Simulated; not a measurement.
# CuI (Marshite): optical spectrum from first principles, part 2 of 2

What colour and refractive index does CuI (Marshite) have at this level of theory? The cell comes from an older database entry, whose edges can differ from later determinations, mostly by under a per cent.

DFT, PBE, plane-wave PAW, default files, scalar-relativistic, independent-particle optical response without local fields.

So far, electronic dielectric constant ε∞, mean over x, y and z (by symmetry where fewer were run): step 3 (spectrum) 6.80.

The database entry behind the starting cell differs from later determinations by our own check (about 0.15 % long (mineral sample)), so it need not match the best structure at ambient conditions.

## 4. Static response with local fields

Perturbation theory gives the static response with local fields and the functional's kernel, and it needs no empty bands.

This step: DFT, PBE, plane-wave PAW, default files, scalar-relativistic, static field response by perturbation theory with local fields.

input.yaml

```yaml
crystal:
  lattice:
    - [0.0, 3.0315, 3.0315]
    - [3.0315, 0.0, 3.0315]
    - [3.0315, 3.0315, 0.0]
  atoms:
    - { symbol: I, position: [0.0, 0.0, 0.0] }
    - { symbol: Cu, position: [0.75, 0.75, 0.75] }
kpoints:
  mp_grid: { grid: [6, 6, 6] }
scf:
  occupations: { method: fixed }
hamiltonian:
  xc: pbe
  pseudopotentials: { kind: paw }
dielectric: {}
```

Started as:

```console
$ dft run input.yaml --threads 4 --pin off --max-ram 8192MiB --backend cpu --events-out ev --progress --plain --runs-dir out
```

Numbers of over 12 decimals in the logs are rounded to 6 here.

Output:

```text
[...]
Crystal: 2 atoms, lattice volume = 55.719 Å³
Basis set: ecut = 420 eV, 1067 PW (Γ), exchange–correlation on 60×60×60 points (8 copies of the dense FFT grid, shifted against one another)
Bands: 22, of which v1, the nominal top of the filled ones, is band 18 counted from 1 (17 counted from 0)
Symmetry: 24 space group operations
k-points: 46 of 216 (irreducible under 4 space group operations, time reversal used)
[...]
SCF iter   1: F=—  HF=-14138.363655 eV  |F-HF|=—  |Δ(HF+E_count)|=         —  Δρ=1.29e-3  dr2=7.05e-4  ethr=1.77e-3  ⟨swp⟩=5.1  Hψ=4126  notcnv=0  defer=86
[...]
SCF iter   8: F=-14138.363596 eV  HF=-14138.363596 eV  |F-HF|=8.37e-11  |Δ(HF+E_count)|=  5.04e-10  Δρ=5.39e-7  dr2=8.92e-11  ethr=1.00e-12  ⟨swp⟩=6.8  Hψ=3780  notcnv=0
SCF 1 converged in 8 iterations: F = -14138.363596 eV  dr2 = 8.92e-11
[...]
DFPT response loops at Γ: preconditioner auto → none (the input reference at scf.mixing.eps_inf says where Resta's filter doesn't serve); β = 0.50; Broyden in place of MSR1
── the response to a field inside a basis, on 6×6×6 k-points: an SCF that follows is theirs, and a resumed run solves both again ──
Bands: 19, of which v1, the nominal top of the filled ones, is band 18 counted from 1 (17 counted from 0)
k-points: 28 of 216 (irreducible under 6 space group operations, time reversal used)
[...]
Eigensolver: Dense (28 Hₖ)
SCF iter   1: F=—  HF=-14138.365180 eV  |F-HF|=—  |Δ(HF+E_count)|=         —  Δρ=1.70e-4  dr2=6.58e-6  ethr=1.00e-1
[...]
SCF iter   5: F=-14138.365181 eV  HF=-14138.365181 eV  |F-HF|=5.49e-9  |Δ(HF+E_count)|=   8.78e-8  Δρ=4.66e-6  dr2=4.65e-9  ethr=4.98e-10
SCF 1 converged in 5 iterations: F = -14138.365181 eV  dr2 = 4.65e-9
[...]
SCF converged after 8 iterations
Free energy (F): -14138.363596 eV
[...]
Internal energy: -14138.363596 eV  (E = F + TS)
E sigma→0 (E₀):  -14138.363596 eV
Fermi energy:    8.157436 eV
[...]
--- Band table (eV; the first three rows and the last of 46) ---
  k-point 0: bands = [... 14 lower, 6.3085, 8.1574, 8.1574, 8.1574, 9.2782, 13.0325, 13.0325, 13.0325]
  k-point 1: bands = [... 14 lower, 6.2996, 7.2909, 7.9641, 7.9641, 10.2071, 13.0299, 13.3802, 13.3802]
  k-point 2: bands = [... 14 lower, 6.3106, 6.6040, 7.6174, 7.6174, 10.3875, 13.6406, 13.6406, 14.5709]
  k-point 45: bands = [... 14 lower, 6.3102, 6.4499, 6.6735, 7.0212, 12.1084, 12.8272, 14.1382, 15.7094]
--- Dielectric response (ions clamped): 3 representative field directions + reference, inside a basis on a mesh of 216 k-points (Σ response iterations 15) ---
  ε∞ (high-frequency dielectric tensor):
        6.382689     0.000000     0.000000
        0.000000     6.382689     0.000000
        0.000000     0.000000     6.382689
  Born effective charges Z* (e; rows j = field, columns β = displacement):
    site 0:
        -1.10041    0.00000    0.00000
         0.00000   -1.10041   -0.00000
        -0.00000   -0.00000   -1.10041
    site 1:
         1.10041   -0.00000   -0.00000
        -0.00000    1.10041    0.00000
         0.00000    0.00000    1.10041
  Z* charge neutrality: 8.278e-5 e pre-enforcement
  solved inside a basis spanned on kpoints, on 6×6×6 k-points, its susceptibility summed on 12×12×12: ε∞ is read to err by 1.8e-2, Z* by 2.0e-2 e (field_mesh: kpoints solves on kpoints); Z* is corrected for what the basis lacks
```

Wall time 5.9 s (4 threads of AMD EPYC 9R45, shared host); peak memory 0.57 GiB; 21 s of CPU time.

Numbers from this step:

| Item | Value |
| --- | --- |
| electronic dielectric constant ε∞, mean over x, y and z (by symmetry where fewer were run) | 6.383 |

ε∞ with local fields:

```
6.38 0.00 0.00
0.00 6.38 0.00
0.00 0.00 6.38
```

Diagonal elements. Born, by row:

| atom | Z*xx (e) | Z*yy (e) | Z*zz (e) |
| --- | --- | --- | --- |
| I1 | -1.1 | -1.1 | -1.1 |
| Cu2 | 1.1 | 1.1 | 1.1 |

Mean Born charges are I -1.10 and Cu +1.10, against formal valences of -1 and +1. The largest lies a little above its ionic value.

## 5. Results

```
gap on the path                                                                                                                                     : 1.12 eV
least direct gap on the path                                                                                                                        : 1.12 eV
electronic dielectric constant ε∞, mean over x, y and z (by symmetry where fewer were run) (independent particles)                                  : 6.80
absorption onset, first axis (α over 10⁴ cm⁻¹, or the direct gap if that lies higher)                                                               : 1.20 eV
main peak of Im epsilon, first axis                                                                                                                 : 6.89 eV
photocurrent from vertical transitions in a film 500 nm thick on a perfect mirror (two passes), AM1.5G, no front reflection, all carriers collected : 39.2 mA/cm²
electronic dielectric constant ε∞, mean over x, y and z (by symmetry where fewer were run) (static response with local fields)                      : 6.38
```

In words: At this level (PBE, independent particles) CuI has ε∞ = 6.80 (6.38 with local fields) and n = 2.67 at 1550 nm; absorption sets in near 1.2 eV, and Im ε peaks at 6.9 eV. The gap on the path is direct, 1.12 eV. The absorption coefficient passes 10⁴ cm⁻¹ at 1.20 eV, in the infrared, so it absorbs across the visible. Distinct maxima of Im ε, read by a parabola through the highest points, lie at 3.00 eV (4.3), 4.37 eV (9.7), 5.99 eV (9.7) and 6.89 eV (12). The f-sum over the summed bands holds 20.0 of the cell's 36 electrons outside the frozen cores, 20 of which lie in bands more than 12 eV below the Fermi level, whose transitions come at higher energies. Up to 22 eV the strength has a mean oscillator energy of 6.6 eV, close to the main peak. A polished face would reflect 24 % of daylight and look grey (CIE x = 0.301, y = 0.316 under D65). With local fields and the functional's kernel the static response is 6.38 against 6.80 for independent particles (-6 %). In the base spectrum excitons and phonon-assisted transitions are missing, and so are local fields; PBE gaps are as a rule too small, which pulls the onset down and ε∞ up. In the base run ε includes the program's bounded estimate of what the bands above those summed add. Spin-orbit coupling is left out although heavy atoms are present.

[Logs are printed without paths, hosts, clocks, repeated set-up lines and the standing remarks that a program may print on its own settings, such as how far it seeks lower states.]

[Hosts, paths, dates, database ids (printed as entryN), source tags and the programs' standing remarks are cut or masked in the printed files.]
